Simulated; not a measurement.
## Charge state −1 of Li_Zn in ZnS (F-43m)

One charge state (−1) of a substitutional impurity in ZnS (F-43m), run in a cell of 54 host atoms with 1 Zn taken out and 1 Li put in.

Method: plane-wave PAW DFT, r2SCAN; relaxation and single points of a defect supercell at fixed charge in a uniform background.

### Step 1. The starting structure

The cell holds 54 atoms: 26 Zn, 27 S and 1 Li. Its edges and angles: a = 11.435 Å, b = 11.435 Å, c = 11.435 Å, α = 60.0°, β = 60.0°, γ = 60.0°. It derives from ZnS (space group F-43m). Nearest the centre at fractional (0.667, 0.333, 0.667): Li47 at 0.00 Å, S22 at 2.33 Å, S40 at 2.33 Å, S24 at 2.33 Å, S28 at 2.33 Å, Zn11 at 3.81 Å, Zn51 at 3.81 Å, Zn43 at 3.81 Å. The cell carries charge −1.

The host's dielectric constants go in as inputs: 6.09 for the electrons alone, 9.21 with the ions, computed on the host (DFPT, PBEsol, on the r2SCAN cell), and a cell off the functional's own equilibrium shifts the ionic part.

The cell's shortest repeat is 11.4 Å.

### Step 2. Relaxation, r2SCAN

Each atom starts 0.05 Å or so off its site in a random direction: a symmetric start keeps its symmetry, and would miss off-centre moves and Jahn–Teller distortions. Forces are taken at one point at (¼, ¼, ¼). The cell holds 1 electron more than the neutral one, with a uniform background that keeps it neutral on the whole.

The input, qm1.relax/input.yaml:

```yaml
crystal:
  lattice:
    - [0.0, 8.08548368, 8.08548368]
    - [8.08548368, 0.0, 8.08548368]
    - [8.08548368, 8.08548368, 0.0]
  atoms:
    - { symbol: Zn, position: [0.0, 0.0, 0.0] }
    - { symbol: S, position: [0.25, 0.25, 0.25] }
    - { symbol: Zn, position: [0.0, 0.0, 0.33333333] }
    - { symbol: S, position: [0.25, 0.25, 0.58333333] }
    - { symbol: Zn, position: [0.0, 0.0, 0.66666667] }
    - { symbol: S, position: [0.25, 0.25, 0.91666667] }
    - { symbol: Zn, position: [0.0, 0.33333333, 0.0] }
    - { symbol: S, position: [0.25, 0.58333333, 0.25] }
    - { symbol: Zn, position: [0.0, 0.33333333, 0.33333333] }
    - { symbol: S, position: [0.25, 0.58333333, 0.58333333] }
    - { symbol: Zn, position: [0.0, 0.33333333, 0.66666667] }
    - { symbol: S, position: [0.25, 0.58333333, 0.91666667] }
    - { symbol: Zn, position: [0.0, 0.66666667, 0.0] }
    - { symbol: S, position: [0.25, 0.91666667, 0.25] }
    - { symbol: Zn, position: [0.0, 0.66666667, 0.33333333] }
    - { symbol: S, position: [0.25, 0.91666667, 0.58333333] }
    - { symbol: Zn, position: [0.0, 0.66666667, 0.66666667] }
    - { symbol: S, position: [0.25, 0.91666667, 0.91666667] }
    - { symbol: Zn, position: [0.33333333, 0.0, 0.0] }
    - { symbol: S, position: [0.58333333, 0.25, 0.25] }
    - { symbol: Zn, position: [0.33333333, 0.0, 0.33333333] }
    - { symbol: S, position: [0.58333333, 0.25, 0.58333333] }
    - { symbol: Zn, position: [0.33333333, 0.0, 0.66666667] }
    - { symbol: S, position: [0.58333333, 0.25, 0.91666667] }
    - { symbol: Zn, position: [0.33333333, 0.33333333, 0.0] }
    - { symbol: S, position: [0.58333333, 0.58333333, 0.25] }
    - { symbol: Zn, position: [0.33333333, 0.33333333, 0.33333333] }
    - { symbol: S, position: [0.58333333, 0.58333333, 0.58333333] }
    - { symbol: Zn, position: [0.33333333, 0.33333333, 0.66666667] }
    - { symbol: S, position: [0.58333333, 0.58333333, 0.91666667] }
    - { symbol: Zn, position: [0.33333333, 0.66666667, 0.0] }
    - { symbol: S, position: [0.58333333, 0.91666667, 0.25] }
    - { symbol: Zn, position: [0.33333333, 0.66666667, 0.33333333] }
    - { symbol: S, position: [0.58333333, 0.91666667, 0.58333333] }
    - { symbol: Zn, position: [0.33333333, 0.66666667, 0.66666667] }
    - { symbol: S, position: [0.58333333, 0.91666667, 0.91666667] }
    - { symbol: Zn, position: [0.66666667, 0.0, 0.0] }
    - { symbol: S, position: [0.91666667, 0.25, 0.25] }
    - { symbol: Zn, position: [0.66666667, 0.0, 0.33333333] }
    - { symbol: S, position: [0.91666667, 0.25, 0.58333333] }
    - { symbol: Zn, position: [0.66666667, 0.0, 0.66666667] }
    - { symbol: S, position: [0.91666667, 0.25, 0.91666667] }
    - { symbol: Zn, position: [0.66666667, 0.33333333, 0.0] }
    - { symbol: S, position: [0.91666667, 0.58333333, 0.25] }
    - { symbol: Zn, position: [0.66666667, 0.33333333, 0.33333333] }
    - { symbol: S, position: [0.91666667, 0.58333333, 0.58333333] }
    - { symbol: Li, position: [0.66666667, 0.33333333, 0.66666667] }
    - { symbol: S, position: [0.91666667, 0.58333333, 0.91666667] }
    - { symbol: Zn, position: [0.66666667, 0.66666667, 0.0] }
    - { symbol: S, position: [0.91666667, 0.91666667, 0.25] }
    - { symbol: Zn, position: [0.66666667, 0.66666667, 0.33333333] }
    - { symbol: S, position: [0.91666667, 0.91666667, 0.58333333] }
    - { symbol: Zn, position: [0.66666667, 0.66666667, 0.66666667] }
    - { symbol: S, position: [0.91666667, 0.91666667, 0.91666667] }
  host:
    repeats: [3, 3, 3]
    atoms:
      - { symbol: Zn, position: [0.0, 0.0, 0.0] }
      - { symbol: S, position: [0.75, 0.75, 0.75] }
total_charge: -1
basis:
  ecutwfc: 500
  xc_grid: 2
hamiltonian:
  xc: r2scan
  pseudopotentials: { kind: paw, paw: { folder: soft_1 } }
kpoints:
  mp_grid: { grid: [1, 1, 1], shift: [0.25, 0.25, 0.25] }
scf:
  occupations: { method: fixed }
  max_iter: 60
output:
  forces: true
  charged_corrections:
    epsilon: 6.09
    static_epsilon: 9.21
    defect_position: [0.666667, 0.333333, 0.666667]
relax:
  f_tol: 0.02
  max_steps: 80
  random_displacement: { amplitude: 0.05, seed: 5758 }
checkpoint:
  write: "../qm1.relax.run"
  compress: false
  write_wavefunctions: true
  write_every: 100000
```

The run is started by

```console
> dft run input.yaml --threads 4 --pin off --max-ram 15073MiB --backend cpu --events-out ev --progress --plain --runs-dir out
```

Numbers of over 12 decimals in the logs are rounded to 6 here.

The program printed:

```text
[... repeated set-up lines and file paths are left out, and long positions are rounded to six places ...]
Engine: dft, aarch64-unknown-linux-gnu
Pseudopotentials: kind: paw
Pseudopotential: Zn, paw, valence charge 12, recommended cutoff 500 eV (meta_gga), soft_1/Zn.paw
Pseudopotential: S, paw, valence charge 6, recommended cutoff 500 eV (meta_gga), soft_1/S.paw
Pseudopotential: Li, paw, valence charge 3, recommended cutoff 500 eV (meta_gga), soft_1/Li.paw
Functional definition: r2SCAN
  parameter k0 = 0.174
  parameter k1 = 0.065
  parameter a1 = 4.9479
  exchange = r2scan_x(k0 = k0, k1 = k1, a1 = a1)
  correlation = r2scan_c
Crystal: 54 atoms, lattice volume = 1057.178 Å³
Basis set: ecut = 500 eV, 26813 PW (Γ), exchange–correlation on 180×180×180 points (8 copies of the dense FFT grid, shifted against one another)
Bands: 293, of which v1, the nominal top of the filled ones, is band 239 counted from 1 (238 counted from 0)
Symmetry: 1 space group operations
k-points: 1
Non-local potential: Zn, projectors of the file, l = 0: 2, l = 1: 2, l = 2: 3, l = 3: 1
Non-local potential: S, projectors of the file, l = 0: 2, l = 1: 2, l = 2: 1
Non-local potential: Li, projectors of the file, l = 0: 3, l = 1: 2, l = 2: 1
PAW form: soft (Blöchl's): semilocal exchange-correlation on the pseudo side does not see the compensation charge
PAW frozen core: Zn, regenerated for the run's functional (the file was generated under x = pbe(κ = 0.804, μ = 0.219515), c = pbe(β = 0.066725))
PAW frozen core: S, regenerated for the run's functional (the file was generated under x = pbe(κ = 0.804, μ = 0.219515), c = pbe(β = 0.066725))
PAW one-centre angular grid: Zn, 590 points (default); XC on 160 Gauss nodes
PAW one-centre angular grid: S, 302 points (default); XC on 160 Gauss nodes
PAW one-centre angular grid: Li, 302 points (default); XC on 295 of its mesh's 2161 points in the sphere
Initial density: superposition of atomic densities (chi_scale 0.1, normalization cell, long waves kept (reshape's long-wave potential 0.06 eV rms))
Initial wavefunctions: pseudopotential atomic-orbital guess
Functional: x = r2scan, c = r2scan; τ floored in thin density (d = 2e-4 eV/Å³)
SCF iter   1: F=—  HF=-111174.390314 eV  |F-HF|=—  |Δ(HF+E_count)|=         —  Δρ=4.71e-2  dr2=1.54e1  dr2_τ=4.66e-1  ethr=3.10e-3  ⟨swp⟩=5.0  Hψ=1073  notcnv=0  defer=48
preconditioner: auto → Resta (q_TF=auto, 2.390 Å⁻¹)  ε∞=5.4  [insulator: Δε(μ)=3.288 eV  Ē_g=11.834 eV  n_scr=258 (ndim 8)  ℏωp=24.9 eV  f_vac=0.000  ε∞_Penn≈5.4]
SCF iter   2: F=—  HF=-111173.344984 eV  |F-HF|=—  |Δ(HF+E_count)|=    1.05e0  Δρ=1.90e-2  dr2=3.78e0  dr2_τ=3.71e-2  ethr=3.10e-3  ⟨swp⟩=2.0  Hψ=534  notcnv=0  defer=51
SCF iter   3: F=—  HF=-111173.539291 eV  |F-HF|=—  |Δ(HF+E_count)|=   1.94e-1  Δρ=1.31e-2  dr2=1.19e0  dr2_τ=1.40e-2  ethr=7.91e-4  ⟨swp⟩=3.0  Hψ=457  notcnv=0  defer=52
SCF iter   4: F=—  HF=-111173.314333 eV  |F-HF|=—  |Δ(HF+E_count)|=   2.25e-1  Δρ=3.24e-3  dr2=9.02e-2  dr2_τ=1.21e-3  ethr=2.49e-4  ⟨swp⟩=2.0  Hψ=534  notcnv=0  defer=52
SCF iter   5: F=—  HF=-111173.326843 eV  |F-HF|=—  |Δ(HF+E_count)|=   1.25e-2  Δρ=5.29e-4  dr2=3.90e-3  dr2_τ=3.33e-4  ethr=1.89e-5  ⟨swp⟩=4.0  Hψ=486  notcnv=0  defer=52
SCF iter   6: F=—  HF=-111173.328486 eV  |F-HF|=—  |Δ(HF+E_count)|=   1.64e-3  Δρ=3.58e-4  dr2=9.77e-4  dr2_τ=1.07e-5  ethr=8.15e-7  ⟨swp⟩=2.0  Hψ=534  notcnv=0  defer=52
SCF iter   7: F=—  HF=-111173.328576 eV  |F-HF|=—  |Δ(HF+E_count)|=   8.97e-5  Δρ=2.57e-4  dr2=4.44e-4  dr2_τ=4.33e-6  ethr=2.04e-7  ⟨swp⟩=2.0  Hψ=454  notcnv=0  defer=52
SCF iter   8: F=—  HF=-111173.328464 eV  |F-HF|=—  |Δ(HF+E_count)|=   1.12e-4  Δρ=9.62e-5  dr2=7.22e-5  dr2_τ=7.79e-7  ethr=9.30e-8  ⟨swp⟩=2.0  Hψ=373  notcnv=0  defer=52
SCF iter   9: F=-111173.328449 eV  HF=-111173.328454 eV  |F-HF|=4.92e-6  |Δ(HF+E_count)|=   1.05e-5  Δρ=2.98e-5  dr2=6.36e-6  dr2_τ=5.40e-8  ethr=2.09e-9  ⟨swp⟩=4.0  Hψ=1237  notcnv=0
SCF 1 converged in 9 iterations: F = -111173.328449 eV  dr2 = 6.36e-6
  greatest PAW one-centre occupation: 0.999 electrons in one spin orbital (limit 2), on the Li atom at site 46 (counted from 0), in its partial waves of l = 0
relax step   1: F+E_penalty+E_count = -111173.32844866 eV  Δ(F+E_penalty+E_count) = +0.000e0 eV  max|allowed force component| = 7.582e-1 eV/Å  Δτ_max = 0.0000 Å  (9 SCF iters, dr2 threshold 1.00e-5 eV, accepted)
[... the SCF cycles and remarks between the steps are left out from here to the last step ...]
relax step   2: F+E_penalty+E_count = -111173.85716527 eV  Δ(F+E_penalty+E_count) = -5.287e-1 eV  max|allowed force component| = 4.017e-1 eV/Å  Δτ_max = 0.0574 Å  (6 SCF iters, dr2 threshold 3.59e-5 eV, accepted)
relax step   3: F+E_penalty+E_count = -111174.03819247 eV  Δ(F+E_penalty+E_count) = -1.810e-1 eV  max|allowed force component| = 3.473e-2 eV/Å  Δτ_max = 0.0523 Å  (6 SCF iters, dr2 threshold 1.01e-5 eV, accepted)
SCF iter   1: F=—  HF=-111174.036438 eV  |F-HF|=—  |Δ(HF+E_count)|=         —  Δρ=3.65e-4  dr2=9.38e-4  dr2_τ=3.45e-3  ethr=5.36e-6  ⟨swp⟩=5.0  Hψ=702  notcnv=0  defer=52
SCF iter   2: F=—  HF=-111174.039144 eV  |F-HF|=—  |Δ(HF+E_count)|=   2.71e-3  Δρ=2.04e-4  dr2=2.35e-4  dr2_τ=7.93e-6  ethr=1.96e-7  ⟨swp⟩=3.0  Hψ=565  notcnv=0  defer=52
SCF iter   3: F=—  HF=-111174.039235 eV  |F-HF|=—  |Δ(HF+E_count)|=   9.11e-5  Δρ=6.07e-5  dr2=2.68e-5  dr2_τ=1.17e-6  ethr=4.91e-8  ⟨swp⟩=2.0  Hψ=487  notcnv=0  defer=52
SCF iter   4: F=—  HF=-111174.039870 eV  |F-HF|=—  |Δ(HF+E_count)|=   6.35e-4  Δρ=3.38e-5  dr2=7.72e-6  dr2_τ=9.56e-8  ethr=5.61e-9  ⟨swp⟩=2.0  Hψ=487  notcnv=0  defer=47
SCF iter   5: F=—  HF=-111174.039867 eV  |F-HF|=—  |Δ(HF+E_count)|=   2.90e-6  Δρ=8.89e-6  dr2=1.20e-6  dr2_τ=1.59e-8  ethr=1.61e-9  ⟨swp⟩=2.0  Hψ=459  notcnv=0  defer=47
SCF iter   6: F=-111174.039868 eV  HF=-111174.039868 eV  |F-HF|=2.04e-8  |Δ(HF+E_count)|=   2.23e-7  Δρ=2.51e-6  dr2=8.87e-8  dr2_τ=1.85e-9  ethr=2.09e-11  ⟨swp⟩=4.0  Hψ=1279  notcnv=0
SCF 4 converged in 6 iterations: F = -111174.039868 eV  dr2 = 8.87e-8
relax step   4: F+E_penalty+E_count = -111174.03986753 eV  Δ(F+E_penalty+E_count) = -1.675e-3 eV  max|allowed force component| = 1.421e-2 eV/Å  Δτ_max = 0.0181 Å  (6 SCF iters, accepted)
NSCF: frozen V_eff on 1 k-points
the band table was solved once a step of the walk had ended and its energy, with any forces and stress, was formed, with the checks that follow a solve (1298 applications of the Hamiltonian). They found nothing against the state; [...]
iter 1 solved again at ethr=1.86e-11 eV; its pass at ethr=3.10e-3 eV (dr2=8.88e-8 eV) is discarded
SCF iter   1: F=—  HF=-111174.039868 eV  |F-HF|=—  |Δ(HF+E_count)|=         —  Δρ=2.51e-6  dr2=8.86e-8  dr2_τ=1.85e-9  ethr=1.86e-11  ⟨swp⟩=1.0  Hψ=813  notcnv=0
SCF iter   2: F=-111174.039868 eV  HF=-111174.039868 eV  |F-HF|=9.65e-9  |Δ(HF+E_count)|=   2.09e-8  Δρ=1.60e-6  dr2=4.41e-8  dr2_τ=4.72e-10  ethr=1.85e-11  ⟨swp⟩=3.0  Hψ=769  notcnv=0
SCF 5 converged in 2 iterations: F = -111174.039868 eV  dr2 = 4.41e-8
NSCF: frozen V_eff on 1 k-points
the band table was solved once a step of the walk had ended and its energy, with any forces and stress, was formed, with the checks that follow a solve (893 applications of the Hamiltonian). They found nothing against the state; [...]
SCF converged after 2 iterations
Free energy (F): -111174.039868 eV
Harris-Foulkes:  -111174.039868 eV  (|F-HF|=9.65e-9)
Internal energy: -111174.039868 eV  (E = F + TS)
E sigma→0 (E₀):  -111174.039868 eV
Fermi energy:    5.446376 eV
--- Per-component energies (eV) ---
  E_band       = -173.302334
  E_kinetic    = 6693.960153
  E_local      = -59918.845302  (includes V_loc(G=0)·N_el)
  E_nonlocal   = 22401.982728
  E_hartree    = 22941.478309
  E_xc         = -4107.451124
  E_vxc        = -3770.596231  (∫ρ·V_xc dr)
  E_paw        = -66514.154575  (= ΣΔE_a)
  E_vpaw       = -11645.749467  (= ΣTr[D̂ρ^β])
  E_aug_tail   = 0.001918  (compensation charges beyond the density's cutoff)
  E_vtau       = 182.985938  (kinetic-family band-sum trace: ∫τ·v_τ [+ j·A + Jᵃ·Aᵃ] dr)
  E_ewald      = -32663.300234
  E_core_change = -7.711740  (= ΣΔE_core)
  E_smearing   = -0.000000  (= −TS)
  E_closure    = 0.000000  (closes the sum)
  E_deformation_potential = -11.848052  (in the stress; not in F)
  Σ components = -111174.039868   (vs F -111174.039868, Δ=0.00e0)
--- Forces (eV/Å), atoms counted from 1 ---
  atom   1  Zn    -0.00342052     0.00053487    -0.00326042
  atom   2  S     -0.00121418     0.00206423     0.00262676
  [... 8 atoms left out ...]
  atom  11  Zn     0.01058019     0.00738853    -0.00417894
  [... 10 atoms left out ...]
  atom  22  S     -0.00029132     0.00048626    -0.00003880
  [... 1 atom left out ...]
  atom  24  S     -0.00273298    -0.00135495     0.00578742
  atom  25  Zn     0.00133208    -0.00291136    -0.00527153
  [... 2 atoms left out ...]
  atom  28  S     -0.00943974     0.00352687     0.00456245
  [... 6 atoms left out ...]
  atom  35  Zn     0.00232717    -0.00492699    -0.01294052
  [... 4 atoms left out ...]
  atom  40  S     -0.00333888     0.00132142     0.00179592
  [... 2 atoms left out ...]
  atom  43  Zn     0.00509548    -0.00047303    -0.00346711
  [... 3 atoms left out ...]
  atom  47  Li     0.01373819     0.01039046     0.01010905
  [... 5 atoms left out ...]
  atom  53  Zn     0.00165179     0.00580937     0.00143241
  [... 1 atom left out ...]
  max |Σ_I F_I| component: 5.72e-4 eV/Å
--- Charged-cell corrections in eV (Makov–Payne, q = -1.000 e, ε = 9.210) ---
  F (periodic)     = -111174.039868  (uncorrected; the corrections below are reported, never added to it)
  E_corr1          = +0.221642  (monopole, q²α_M/2εL)
  F Makov-Payne    = -111173.818225  (F + E_corr1; no measured alignment; for a localised charge, not one spread in a band: unchecked)
  no potential alignment in this run, which stands beside a crystal: run the host's input off dft write-host-input, and read the two finished runs by dft place-levels (neither reads a slab, a wire or a sheet, whose cell leaves a vacuum)
--- Band table (eV) ---
  k-point 0: bands = ["-39.6730", "-8.1856", "-7.8029", "-7.6111", [... 285 left out ...] "12.7626", "12.7635", "12.8700", "12.8724"]
--- Relaxed structure (4 steps of the walk, 4 accepted, 0 SCFs on fresh bases) ---
  F+E_penalty+E_count = -111174.03986753 eV   max|allowed force component| = 1.421e-2 eV/Å
  atoms:
    - { symbol: Zn, position: [-0.001172, 0.000159, -0.000509] }
    - { symbol: S, position: [0.249729, 0.250057, 0.250382] }
    [... 8 atoms left out ...]
    - { symbol: Zn, position: [-0.000411, 0.330749, 0.664415] }
    [... 10 atoms left out ...]
    - { symbol: S, position: [0.582788, 0.249495, 0.583611] }
    [... 1 atom left out ...]
    - { symbol: S, position: [0.581791, 0.248428, 0.920133] }
    - { symbol: Zn, position: [0.336709, 0.330983, 1.7696034996239618e-6] }
    [... 2 atoms left out ...]
    - { symbol: S, position: [0.581815, 0.586024, 0.582427] }
    [... 6 atoms left out ...]
    - { symbol: Zn, position: [0.336858, 0.666193, 0.664695] }
    [... 4 atoms left out ...]
    - { symbol: S, position: [0.919266, 0.248316, 0.582552] }
    [... 2 atoms left out ...]
    - { symbol: Zn, position: [0.664342, 0.330794, -7.828881822741218e-5] }
    [... 3 atoms left out ...]
    - { symbol: Li, position: [0.666981, 0.333617, 0.667704] }
    [... 5 atoms left out ...]
    - { symbol: Zn, position: [0.664073, 0.666185, 0.664650] }
    [... 1 atom left out ...]
```

Run time: 1.8 min. Hardware: 4 threads of Arm Neoverse V2, shared host; peak memory 2.8 GiB.

The steps of the relaxation:

```csv
step,energy less that of the first step (eV),largest force component (eV/Å)
1,0.0000,0.7582
2,-0.5287,0.4017
3,-0.7097,0.0347
4,-0.7114,0.0142
```

The atoms that moved most (Å, from the sites as typed, ahead of the random displacement, the mean shift of all atoms taken out):

```csv
atom,dx,dy,dz,length
Zn11,-0.039,-0.022,-0.019,0.049
Zn53,-0.020,-0.038,-0.020,0.048
Zn43,-0.021,-0.020,-0.035,0.045
Zn45,0.021,0.022,-0.032,0.044
Zn41,0.023,-0.029,0.020,0.042
Zn29,-0.030,0.019,0.020,0.041
Zn35,-0.020,0.012,0.029,0.037
Zn9,0.013,0.028,-0.020,0.037
```

The largest force component ends at 0.0142 eV/Å, within the tolerance of 0.02 eV/Å. The energy fell by 0.71 eV, counted from the randomly displaced start.

Neighbours of Li47 at the end:

```csv
atom,distance (Å)
S40,2.356
S22,2.357
S28,2.357
S24,2.357
Zn43,3.768
Zn11,3.768
Zn53,3.769
Zn25,3.788
Zn37,3.789
Zn35,3.789
Zn9,3.789
Zn51,3.791
Zn5,3.791
Zn41,3.796
Zn45,3.796
Zn29,3.798
```

(Part 1 of 2 ends here.)

[Logs are printed without paths, hosts, clocks, repeated set-up lines and the standing remarks that a program may print on its own settings, such as how far it seeks lower states.]

[Hosts, paths, dates, database ids (printed as entryN), source tags and the programs' standing remarks are cut or masked in the printed files.]

[A defect's name tells the site on which it was built; relaxed atoms can leave that site.]

[For some hosts the program warned that the k-mesh of the response run may be too coarse for force constants and the static dielectric constant; such warnings are not shown here.]
